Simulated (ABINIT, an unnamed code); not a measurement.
# Do two plane-wave codes agree on Ca2H6Os (Fm-3m)?, part 2 of 3

At matched settings, how closely do two programs agree for Ca2H6Os (Fm-3m)?

ABINIT 10.8.3.22 (patched build) and the unnamed code; PBEsol and many-body steps on it, plane waves. Known limits of the many-body steps: not at the basis limit; no spin polarisation; d states lean on the start; no spin-orbit coupling; coarse k mesh.

So far. Step 3 (Screening, 2×2×2 mesh, 83 bands, screening to 114.3 eV): Local fields lower ε∞ by 17 %. On a Γ-centred mesh this coarse the value itself is usually too large, while a short band sum pulls it down. Step 4 (ABINIT, norm-conserving, Godby-Needs plasmon pole): The gap on the mesh goes from 2.60 eV to 3.83 eV, a correction of +1.23 eV.

## 6. ABINIT, norm-conserving, contour deformation

This step: G0W0 on PBEsol, plane waves, norm-conserving pseudopotentials.

The input, run.abi:

```
acell 3*1.0 Angstrom
rprim 
  -0.000000000000 3.614821300000 3.614821300000
  3.614821300000 -0.000000000000 3.614821300000
  3.614821300000 3.614821300000 -0.000000000000
ntypat 3
znucl 20 1 76
natom 9
typat 1 1 2 2 2 2 2 2 3
xred 
  0.250000000000 0.250000000000 0.250000000000
  0.750000000000 0.750000000000 0.750000000000
  0.762819760000 0.237180240000 0.237180240000
  0.237180240000 0.762819760000 0.762819760000
  0.237180240000 0.762819760000 0.237180240000
  0.762819760000 0.237180240000 0.762819760000
  0.237180240000 0.237180240000 0.762819760000
  0.762819760000 0.762819760000 0.237180240000
  0.000000000000 0.000000000000 0.000000000000
pp_dirpath "pseudos"
pseudos "Ca.upf, H.upf, Os.upf"
ecut 33
ngkpt 2 2 2
nshiftk 1
shiftk 0 0 0
kptopt 1
chksymbreak 0
istwfk *1
occopt 1
irdwfk 1
optdriver 4
nband 83
gwcalctyp 2
ecutsigx 33
symsigma 1
nkptgw 2
kptgw 
  0.5000000000 0.5000000000 0.0000000000
  0.0000000000 0.0000000000 0.0000000000
bdgw 
  20 23
  19 23
ecuteps 4.2
irdscr 1
indata_prefix "in"
outdata_prefix "out"
tmpdata_prefix "tmp"
```

On the command line:

```
abinit run.abi > log
```

Numbers of over 12 decimals in the logs are rounded to 6 here.

The program printed:

```text
.Version 10.8.3.22 of ABINIT. v10.8.2 released Aug 2026.

 Symmetries : space group Fm -3 m (#225); Bravais cF (face-center cubic)
[... echo of the input left out ...]
== DATASET  1 ==================================================================
-   mpi_nproc: 1, omp_nthreads: -1 (-1 if OMP is not activated)

--- !DatasetInfo
iteration_state: {dtset: 1, }
dimensions: {natom: 9, nkpt: 3, mband: 83, nsppol: 1, nspinor: 1, nspden: 1, mpw: 5817, }
cutoff_energies: {ecut:  33.0, pawecutdg:  -1.0, }
electrons: {nelect:   4.20000000E+01, charge:   0.00000000E+00, occopt:   1.00000000E+00, tsmear:   1.00000000E-02, }

 SIGMA: Calculation of the GW corrections

 Based on a program developped by R.W. Godby, V. Olevano, G. Onida, and L. Reining.
 Incorporated in ABINIT by V. Olevano, G.-M. Rignanese, and M. Torrent.
.Using double precision arithmetic ; gwpc =  8

[... cell and pseudopotentials left out ...]
--------------------------------------------------------------------------------

 ==== K-mesh for the wavefunctions ====
 Number of points in the irreducible wedge :     3
[... list of points left out ...]
 Together with 48 symmetry operations and time-reversal symmetry
 yields     8 points in the full Brillouin Zone.

 ==== Q-mesh for screening function ====
 Number of points in the irreducible wedge :     3
[... list of points left out ...]
 Together with 48 symmetry operations and time-reversal symmetry
 yields     8 points in the full Brillouin Zone.

 vcoul_init : cutoff-mode = AUXILIARY_FUNCTION
 q-points for optical limit:   1
     1)      0.000010    0.000020    0.000030
 setmesh: FFT mesh size selected  =    50x   50x   50
          total number of points  =       125000

 Number of electrons calculated from density =   42.0000; Expected =   42.0000
[...]
number of omega for Sigma on real axis              0
 max omega for Sigma on real axis  [eV]           0.00
 zcut for avoiding poles [eV]                     0.10

 EPSILON^-1 parameters (SCR file):
 dimension of the eps^-1 matrix on file            259
 dimension of the eps^-1 matrix used               259
 number of plane-waves for wavefunctions          5817
 number of bands                                    83
 number of q-points in IBZ                           3
 number of frequencies                              24
 number of real frequencies                         16
 number of imag frequencies                          8

 matrix elements of self-energy operator (all in [eV])

 Perturbative Calculation

--- !SelfEnergy_ee
iteration_state: {dtset: 1, }
kpoint     : [   0.500,    0.500,    0.000, ]
spin       : 1
KS_gap     :    2.604
QP_gap     :    3.796
Delta_QP_KS:    1.191
data: !SigmaeeData |
     Band     E0 <VxcDFT>   SigX SigC(E0)      Z dSigC/dE  Sig(E)    E-E0       E
       20   4.616 -17.054 -19.640   3.239   0.764  -0.309 -16.556   0.499   5.115
       20   0.000   0.000   0.000   0.000   0.000   0.000   0.000   0.000   0.000
       21   4.616 -17.054 -19.640   3.239   0.764  -0.309 -16.556   0.499   5.115
[...]
--- !SelfEnergy_ee
iteration_state: {dtset: 1, }
kpoint     : [   0.000,    0.000,    0.000, ]
spin       : 1
KS_gap     :    4.543
QP_gap     :    6.440
Delta_QP_KS:    1.897
data: !SigmaeeData |
     Band     E0 <VxcDFT>   SigX SigC(E0)      Z dSigC/dE  Sig(E)    E-E0       E
[...]
23   8.990 -14.735  -8.063  -3.758   0.782  -0.278 -12.455   2.280  11.270
       23   0.000   0.000   0.000   0.004   0.000   0.000   0.003   0.003   0.003

== END DATASET(S) ==============================================================
================================================================================

 -outvars: echo values of variables after computation  --------
           etotal      0.0000000000E+00
            nband          83
             nkpt           3
          spgroup         225
 [... the other variables as echoed above ...]

 Calculation completed.
```

This step gave:

- G0W0 gap on the points computed: 3.796 eV
- starting gap on the mesh: 2.604 eV
- k of the valence top: 0.5, 0.5, 0
- k of the conduction bottom: 0.5, 0.5, 0
- Z at the valence top: 0.764
- Z at the conduction bottom: 0.806
- least direct G0W0 gap on the computed points: 3.796 eV

Against G0W0 in ABINIT (2×2×2 mesh, 83 bands, screening to 114.3 eV, Godby-Needs plasmon pole), the gap moves by −0.038 eV.

## 7. The unnamed code, norm-conserving, Godby-Needs plasmon pole

This step: unnamed code; G0W0 on PBEsol, plane waves, norm-conserving pseudopotentials.

Now the one-shot GW correction: screening in the RPA, then the self-energy of the levels asked for.

The input, input.yaml:

```yaml
crystal:
  lattice:
    - [0.0, 3.6148213, 3.6148213]
    - [3.6148213, 0.0, 3.6148213]
    - [3.6148213, 3.6148213, 0.0]
  atoms:
    - { symbol: Ca, position: [0.25, 0.25, 0.25] }
    - { symbol: Ca, position: [0.75, 0.75, 0.75] }
    - { symbol: H, position: [0.76281976, 0.23718024, 0.23718024] }
    - { symbol: H, position: [0.23718024, 0.76281976, 0.76281976] }
    - { symbol: H, position: [0.23718024, 0.76281976, 0.23718024] }
    - { symbol: H, position: [0.76281976, 0.23718024, 0.76281976] }
    - { symbol: H, position: [0.23718024, 0.23718024, 0.76281976] }
    - { symbol: H, position: [0.76281976, 0.76281976, 0.23718024] }
    - { symbol: Os, position: [0.0, 0.0, 0.0] }
kpoints:
  mp_grid: { grid: [2, 2, 2] }
hamiltonian:
  xc: pbesol
  pseudopotentials: { kind: nc, accuracy: standard }
scf:
  occupations: { method: fixed }
gw:
  n_empty_bands: 62
  ecut_chi: 114.29
  qp_bands: [v2, c2]
  qp_kpoints: [[0.5, 0.5, 0.0], [0.0, 0.0, 0.0]]
  screening: { model: godby_needs }
  pair_densities: pseudo
  plasmon_pole_fit_frequency: 24.7592
basis:
  ecutwfc: 897.98
```

On the command line:

```
dft run input.yaml --threads 1 --pin off --max-ram 1382MiB --backend cpu --events-out ev --progress --plain --runs-dir out
```

The program printed:

```text
Warning: basis.ecutwfc = 897.98 eV is below the records' recommended 1006.821291 eV, and the density's cutoff is lower with it unless basis.ecutrho_ratio is high enough to keep the records' density cutoff: compare with a run at a higher cutoff
Engine: dft, aarch64-unknown-linux-gnu
Pseudopotentials: kind: nc
Pseudopotential: Ca, nc, valence charge 10, recommended cutoff 925.187132 eV (normal), Ca.nc.paw (PseudoDojo's, or run here from an input of PseudoDojo's; its table is named by hamiltonian.pseudopotentials.accuracy)
Pseudopotential: H, nc, valence charge 1, recommended cutoff 979.609905 eV (normal), H.nc.paw (PseudoDojo's, or run here from an input of PseudoDojo's; its table is named by hamiltonian.pseudopotentials.accuracy)
Pseudopotential: Os, nc, valence charge 16, recommended cutoff 1006.821291 eV (normal), Os.nc.paw (PseudoDojo's, or run here from an input of PseudoDojo's; its table is named by hamiltonian.pseudopotentials.accuracy)
Functional definition: PBEsol
  exchange = pbesol_x
  correlation = pbesol_c
Crystal: 9 atoms, lattice volume = 94.469 Å³
Basis set: ecut = 897.98 eV, 5817 PW (Γ)
Bands: 30, of which v1, the nominal top of the filled ones, is band 21 counted from 1 (20 counted from 0)
Symmetry: 48 space group operations
Space group: Fm-3m (ITA 225), of the structure as read, at distance tolerance 4.6e-5 Å
k-points: 3 of 8
Non-local potential: Ca, projectors of the file, l = 0: 2, l = 1: 2, l = 2: 2
Non-local potential: H, projectors of the file, l = 0: 2, l = 1: 1
Non-local potential: Os, projectors of the file, l = 0: 2, l = 1: 2, l = 2: 2, l = 3: 2
Initial density: superposition of atomic densities (chi_scale 0.1, normalization cell, long waves kept (reshape's long-wave potential 0.00 eV rms))
Initial wavefunctions: pseudopotential atomic-orbital guess
Functional: x = pbesol(κ = 0.804, μ = 0.123457), c = pbesol(β = 0.046)
SCF iter   1: F=—  HF=-4958.009450 eV  |F-HF|=—  |Δ(HF+E_count)|=         —  Δρ=9.89e-2  dr2=1.08e1  ethr=3.10e-3  ⟨swp⟩=7.0  Hψ=477  notcnv=0  defer=17
preconditioner: auto → none  [insulator: Δε(μ)=2.207 eV  Ē_g=7.681 eV  n_scr=14 (ndim 8)  ℏωp=16.2 eV  f_vac=0.000  ε∞_Penn≈5.5]
SCF iter   2: F=—  HF=-4958.510189 eV  |F-HF|=—  |Δ(HF+E_count)|=   5.01e-1  Δρ=8.31e-2  dr2=1.51e1  ethr=3.10e-3  ⟨swp⟩=5.0  Hψ=281  notcnv=0  defer=18
SCF iter   3: F=—  HF=-4955.437191 eV  |F-HF|=—  |Δ(HF+E_count)|=    3.07e0  Δρ=2.73e-2  dr2=4.61e-1  ethr=3.10e-3  ⟨swp⟩=5.0  Hψ=228  notcnv=0  defer=15
SCF iter   4: F=—  HF=-4955.316466 eV  |F-HF|=—  |Δ(HF+E_count)|=   1.21e-1  Δρ=4.87e-3  dr2=4.36e-2  ethr=1.10e-3  ⟨swp⟩=2.0  Hψ=146  notcnv=0  defer=20
SCF iter   5: F=—  HF=-4955.305974 eV  |F-HF|=—  |Δ(HF+E_count)|=   1.05e-2  Δρ=2.06e-3  dr2=2.34e-3  ethr=1.04e-4  ⟨swp⟩=3.7  Hψ=141  notcnv=0  defer=20
SCF iter   6: F=—  HF=-4955.305817 eV  |F-HF|=—  |Δ(HF+E_count)|=   1.58e-4  Δρ=5.94e-4  dr2=5.17e-4  ethr=5.58e-6  ⟨swp⟩=3.7  Hψ=163  notcnv=0  defer=20
SCF iter   7: F=—  HF=-4955.305716 eV  |F-HF|=—  |Δ(HF+E_count)|=   1.00e-4  Δρ=2.34e-4  dr2=1.16e-4  ethr=1.23e-6  ⟨swp⟩=2.0  Hψ=131  notcnv=0  defer=20
SCF iter   8: F=—  HF=-4955.305692 eV  |F-HF|=—  |Δ(HF+E_count)|=   2.40e-5  Δρ=5.31e-5  dr2=4.19e-6  ethr=2.76e-7  ⟨swp⟩=2.3  Hψ=111  notcnv=0  defer=18
SCF iter   9: F=—  HF=-4955.305692 eV  |F-HF|=—  |Δ(HF+E_count)|=   4.11e-7  Δρ=1.42e-5  dr2=2.05e-7  ethr=9.98e-9  ⟨swp⟩=2.3  Hψ=154  notcnv=0  defer=14
SCF iter  10: F=-4955.305692 eV  HF=-4955.305692 eV  |F-HF|=1.36e-8  |Δ(HF+E_count)|=   5.61e-8  Δρ=3.82e-6  dr2=1.82e-8  ethr=2.38e-10  ⟨swp⟩=27.3  Hψ=750  notcnv=0
SCF 1 converged in 10 iterations: F = -4955.305692 eV  dr2 = 1.82e-8
NSCF: frozen V_eff on 3 k-points
G₀W₀ screening: q 1/3
[... further progress lines ...]
NSCF: frozen V_eff on 1 k-points
NSCF: frozen V_eff on 1 k-points
SCF converged after 10 iterations
Free energy (F): -4955.305692 eV
Harris-Foulkes:  -4955.305692 eV  (|F-HF|=1.36e-8)
Internal energy: -4955.305692 eV  (E = F + TS)
E sigma→0 (E₀):  -4955.305692 eV
Fermi energy:    6.863749 eV
--- Per-component energies (eV) ---
  E_band       = -577.718269
  E_kinetic    = 1573.493671
  E_local      = -4064.658647  (includes V_loc(G=0)·N_el)
  E_nonlocal   = 310.398256
  E_hartree    = 1221.395471
  E_xc         = -1012.992306
  E_vxc        = -839.735671  (∫ρ·V_xc dr)
  E_ewald      = -2982.942137
  E_smearing   = -0.000000  (= −TS)
  E_closure    = 0.000000  (closes the sum)
  Σ components = -4955.305692   (vs F -4955.305692, Δ=0.00e0)
--- Band table (eV) ---
  k-point 0: bands = [... 17 lower, 4.8142, 6.6957, 6.6957, 6.6957, 11.2610, 11.2610, 11.6906, 13.4926, ... 5 higher]
  k-point 1: bands = [... 17 lower, 5.5619, 6.4938, 6.7307, 6.7307, 10.9511, 11.2034, 11.2034, 11.6533, ... 5 higher]
  k-point 2: bands = [... 17 lower, 5.1024, 6.0644, 6.8637, 6.8637, 9.4822, 10.4536, 11.6120, 11.6433, ... 5 higher]
--- G₀W₀: ω_p = 24.7592 eV, 8 q-points, 62 empty bands' worth ---
  eigenvalues of the whole cell's RPA ε∞ on this k-mesh (on a slab, of 1 + 4πα/V) = 4.7227, 4.7227, 4.7227; static W/v taken at q = 0 is 0.211743
  GN-PPA: 212140/543653 pairs with Re ω̃² < 0 across q-mesh
  bands read: the sum over 83 bands ends inside a degenerate multiplet in 2 slots, whose members it reads at an even weight; the widest, k=0: bands 82 to 84 (counted from 1) at 2/3 each
    ik  band        ε_KS         Σx   Σc(E_QP)       V_xc       Z   E_QP_lin       E_QP  E_QP is
     0    20      6.6957   -20.1749     3.5030   -16.6796  0.7907     6.7035     6.7035  root
     0    21      6.6957   -20.1749     3.5030   -16.6796  0.7907     6.7035     6.7035  root
     0    22     11.2610    -8.0692    -4.5989   -14.7319  0.8112    13.3565    13.3249  root
     0    23     11.2610    -8.0692    -4.5989   -14.7319  0.8112    13.3565    13.3249  root
     2    20      6.8637   -20.4268     3.4735   -17.0813  0.7912     6.9917     6.9919  root
     2    21      6.8637   -20.4268     3.4735   -17.0813  0.7912     6.9917     6.9919  root
     2    22      9.4822    -8.6737    -3.6317   -13.7505  0.8200    10.9401    10.9273  root
     2    23     10.4536    -6.1474    -4.4130   -12.3221  0.8215    12.2369    12.2153  root
```

Wall time 8.8 s (1 thread); peak memory 0.33 GiB.

Reading the cycles: dr2 is the Hartree energy of the density residual (eV), the measure of convergence; HF is the Harris–Foulkes estimate of the energy, which meets the free energy F at convergence.

This step gave:

```yaml
g0w0_gap_on_the_points_computed: 3.935 eV
starting_gap_on_the_mesh: 2.618 eV
z_at_the_valence_top: 0.7912
z_at_the_conduction_bottom: 0.8200
k_of_the_valence_top: 0, -0.5, -0.5
k_of_the_conduction_bottom: 0, -0.5, -0.5
gap_by_the_linearised_equation: 3.948 eV
```

Against G0W0 in ABINIT (2×2×2 mesh, 83 bands, screening to 114.3 eV, Godby-Needs plasmon pole), the gap moves by +0.101 eV.

(Continued in part 3 of 3.)

[Paths, hosts, dates, memory and timing lines, banners, echoed tables and standing remarks are left out of the program output.]

[Logs are printed without paths, hosts, clocks, repeated set-up lines and the standing remarks that a program may print on its own settings, such as how far it seeks lower states.]

[Runs of the session that timed out or met a known fault of the program may be left out.]

[Hosts, paths, dates, database ids (printed as entryN), source tags and the programs' standing remarks are cut or masked in the printed files.]

[G0W0 gaps are taken among the corrected bands and points alone; a level outside them can change the order at an edge.]

[Where the unnamed code stands beside ABINIT at settings called matched, ABINIT's density can come from a denser mesh and the files from another edition; pairs whose starting gaps differed by over 0.03 eV were left out, so agreement reads better than it is.]
